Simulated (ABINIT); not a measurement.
**How slowly RPA converges: KIO3 (R3)**

How does the RPA correlation energy of KIO3 (R3) approach its basis limit?

Main program and level: ABINIT 10.8.3; PBEsol and many-body steps on it, plane waves.

Report form: the programs' logs are mostly left out.

### 1. Starting point

Symmetry: R3, No. 146, trigonal system. Conventional cell: a = 6.310 Å, b = 6.310 Å, c = 8.037 Å, α = 90.00°, β = 90.00°, γ = 120.00°. K has 12 O at 2.99 to 3.54 Å nearest. Nearest to I lie 3 O at 1.84 Å. Nearest to O lie 2 I at 1.84 to 2.72 Å and 4 K at 2.99 to 3.54 Å. Farther neighbours and most contacts between anions are not listed.

The cell and positions are those that the Materials Project relaxed with its own functionals (PBE, PBE+U or r2SCAN), kept fixed. Spin-orbit coupling is left out unless a step names it.

### 2. Empty states on the mesh, 2×2×2 mesh, 320 bands

This step: ABINIT 10.8.3; DFT, PBEsol, plane waves, norm-conserving pseudopotentials.

The sums over transitions need many empty states on a uniform mesh; this step solves for them.

File run.abi:

```
acell 3*1.0 Angstrom
rprim 
  3.155098949409 1.821597227778 2.678999402088
  -3.155098949409 1.821597227778 2.678999402088
  0.000000000000 -3.643194455506 2.678999402123
ntypat 3
znucl 19 53 8
natom 5
typat 1 2 3 3 3
xred 
  0.505789000000 0.505789000000 0.505789000000
  0.004742000000 0.004742000000 0.004742000000
  0.599984000000 0.035378000000 0.057337000000
  0.035378000000 0.057337000000 0.599984000000
  0.057337000000 0.599984000000 0.035378000000
pp_dirpath "pseudos"
pseudos "K.upf, I.upf, O.upf"
ecut 36
ngkpt 2 2 2
nshiftk 1
shiftk 0 0 0
kptopt 1
chksymbreak 0
iscf -2
irdden 1
istwfk *1
nband 320
nbdbuf 28
tolwfr 1e-09
nstep 60
prtvol 0
indata_prefix "in"
outdata_prefix "out"
tmpdata_prefix "tmp"
```

Started as:

```sh
OMP_NUM_THREADS=1 mpirun -n 4 abinit run.abi > log
```

The job ended after 4.1 min (4 MPI ranks of Intel Xeon Platinum 8259CL at 2.50GHz (Skylake/Cascade Lake), shared host; peak memory 0.56 GiB).

This step gave:

```yaml
gap: 2.457 eV
k_of_the_valence_top: 0.5, 0.5, 0.5
k_of_the_conduction_bottom: 0.5, 0.5, 0.5
least_direct_gap: 2.457 eV
k_points_computed: 4
lowest_point_of_the_top_converged_band_above_the_valence_top: 111.3237 eV
```

On this mesh the gap is 2.457 eV.

The density comes from a self-consistent run that is not shown.

### 3. RPA energy: 2×2×2 mesh, 62 bands, screening to 43.5 eV

The RPA dielectric matrix is built and inverted for each q.

This step: RPA screening on PBEsol, plane waves, norm-conserving pseudopotentials.

Changes to run.abi since step 2:

```diff
@@ -23,10 +23,15 @@
 chksymbreak 0
-iscf -2
-irdden 1
 istwfk *1
-nband 320
-nbdbuf 28
-tolwfr 1e-09
-nstep 60
-prtvol 0
+occopt 1
+irdwfk 1
+optdriver 3
+nband 62
+ecuteps 1.6
+inclvkb 2
+awtr 1
+symchi 1
+gwcalctyp 1
+nfreqre 0
+nfreqim 8
+gwrpacorr 1
 indata_prefix "in"
```

Wall time 14 s (4 MPI ranks); peak memory 0.61 GiB; 55 s of CPU time.

This step gave:

```yaml
eps_infinity_with_local_fields_on_this_mesh_along_the_program_s_q_direction: 4.357
the_same_without_local_fields: 5.056
plasma_frequency: 22.53 eV
plane_waves_in_the_screening_matrix: 63
rpa_correlation_energy: -15.48 eV
```

Local fields lower ε∞ by 14 %. On a Γ-centred mesh this coarse the value itself is usually too large, while a short band sum pulls it down.

### 4. RPA energy: 2×2×2 mesh, 114 bands, screening to 70.7 eV

Changes to run.abi since step 3:

```diff
@@ -27,4 +27,4 @@
 optdriver 3
-nband 62
-ecuteps 1.6
+nband 114
+ecuteps 2.6
 inclvkb 2
```

Run time: 24 s. Hardware: 4 MPI ranks; peak memory 0.77 GiB.

Numbers from this step:

* ε∞ with local fields, on this mesh, along the program's q direction: 4.342
* the same without local fields: 5.085
* plasma frequency: 22.53 eV
* plane waves in the screening matrix: 123
* RPA correlation energy: -25.02 eV

### 5. RPA energy: 2×2×2 mesh, 196 bands, screening to 108.8 eV

Changes to run.abi since step 4:

```diff
@@ -27,4 +27,4 @@
 optdriver 3
-nband 114
-ecuteps 2.6
+nband 196
+ecuteps 4
 inclvkb 2
```

The job ended after 61 s (4 MPI ranks; peak memory 1.1 GiB; 4 min of CPU time).

This step gave:

| Property | Result |
| --- | --- |
| ε∞ with local fields, on this mesh, along the program's q direction | 4.303 |
| the same without local fields | 5.092 |
| plasma frequency | 22.53 eV |
| plane waves in the screening matrix | 251 |
| RPA correlation energy | -34.80 eV |

### 6. RPA energy: 2×2×2 mesh, 292 bands, screening to 144.2 eV

Changes to run.abi since step 5:

```diff
@@ -27,4 +27,4 @@
 optdriver 3
-nband 196
-ecuteps 4
+nband 292
+ecuteps 5.3
 inclvkb 2
```

Elapsed: 2 min, on 4 MPI ranks; peak memory 1.3 GiB; 8.1 min of CPU time.

This step gave:

| Quantity | Value |
| --- | --- |
| ε∞ with local fields, on this mesh, along the program's q direction | 4.288 |
| the same without local fields | 5.094 |
| plasma frequency | 22.53 eV |
| plane waves in the screening matrix | 365 |
| RPA correlation energy | -40.17 eV |

### 7. RPA energy: 2×2×2 mesh, 114 bands, screening to 136.1 eV, 2 frequencies

Changes to run.abi since step 6:

```diff
@@ -27,4 +27,4 @@
 optdriver 3
-nband 292
-ecuteps 5.3
+nband 114
+ecuteps 5
 inclvkb 2
@@ -34,3 +34,3 @@
 nfreqre 0
-nfreqim 8
+nfreqim 2
 gwrpacorr 1
```

It took 39 s on 4 MPI ranks; peak memory 0.85 GiB.

Numbers from this step:

```yaml
eps_infinity_with_local_fields_on_this_mesh_along_the_program_s_q_direction: 4.280
the_same_without_local_fields: 5.085
plasma_frequency: 22.53 eV
plane_waves_in_the_screening_matrix: 347
rpa_correlation_energy: -30.72 eV
```

### 8. The rungs together

Times are wall times on 4 MPI ranks of Intel Xeon Platinum 8259CL at 2.50GHz (Skylake/Cascade Lake), shared host, good to a factor of about two.

```
bands  cutoff (eV)  plane waves  frequencies  E_c (eV/atom)   time
   62         43.5           63            8         -3.096   14 s
  114         70.7          123            8         -5.005   24 s
  196        108.8          251            8         -6.961   61 s
  292        144.2          365            8         -8.034  2 min
  114        136.1          347            2         -6.143   39 s
```

### 9. Results

```yaml
2x2x2_mesh_62_bands_screening_to_43p5_ev: -3.096 eV/atom
2x2x2_mesh_114_bands_screening_to_70p7_ev: -5.005 eV/atom
2x2x2_mesh_196_bands_screening_to_108p8_ev: -6.961 eV/atom
2x2x2_mesh_292_bands_screening_to_144p2_ev: -8.034 eV/atom
limit_by_the_two_highest_rungs: -10.08 eV/atom
```

Rows off the diagonal of bands and cutoff are checks and stay out of the ladder. The energy is still falling: −1.074 eV/atom over the last rung. A line in cutoff^(−3/2) puts the limit near -10.08 eV/atom, 25 % beyond the top rung; the pair below gives -9.11, so the estimate is rough. The value holds the valence electrons of these pseudopotentials alone, on one mesh; differences between structures converge far faster than the total.

[Paths, hosts, dates, memory and timing lines, banners, echoed tables and standing remarks are left out of the program output.]

[Logs are printed without paths, hosts, clocks, repeated set-up lines and the standing remarks that a program may print on its own settings, such as how far it seeks lower states.]

[Runs of the session that timed out or met a known fault of the program may be left out.]

[Hosts, paths, dates, database ids (printed as entryN), source tags and the programs' standing remarks are cut or masked in the printed files.]

[G0W0 gaps are taken among the corrected bands and points alone; a level outside them can change the order at an edge.]

[Where the unnamed code stands beside ABINIT at settings called matched, ABINIT's density can come from a denser mesh and the files from another edition; pairs whose starting gaps differed by over 0.03 eV were left out, so agreement reads better than it is.]
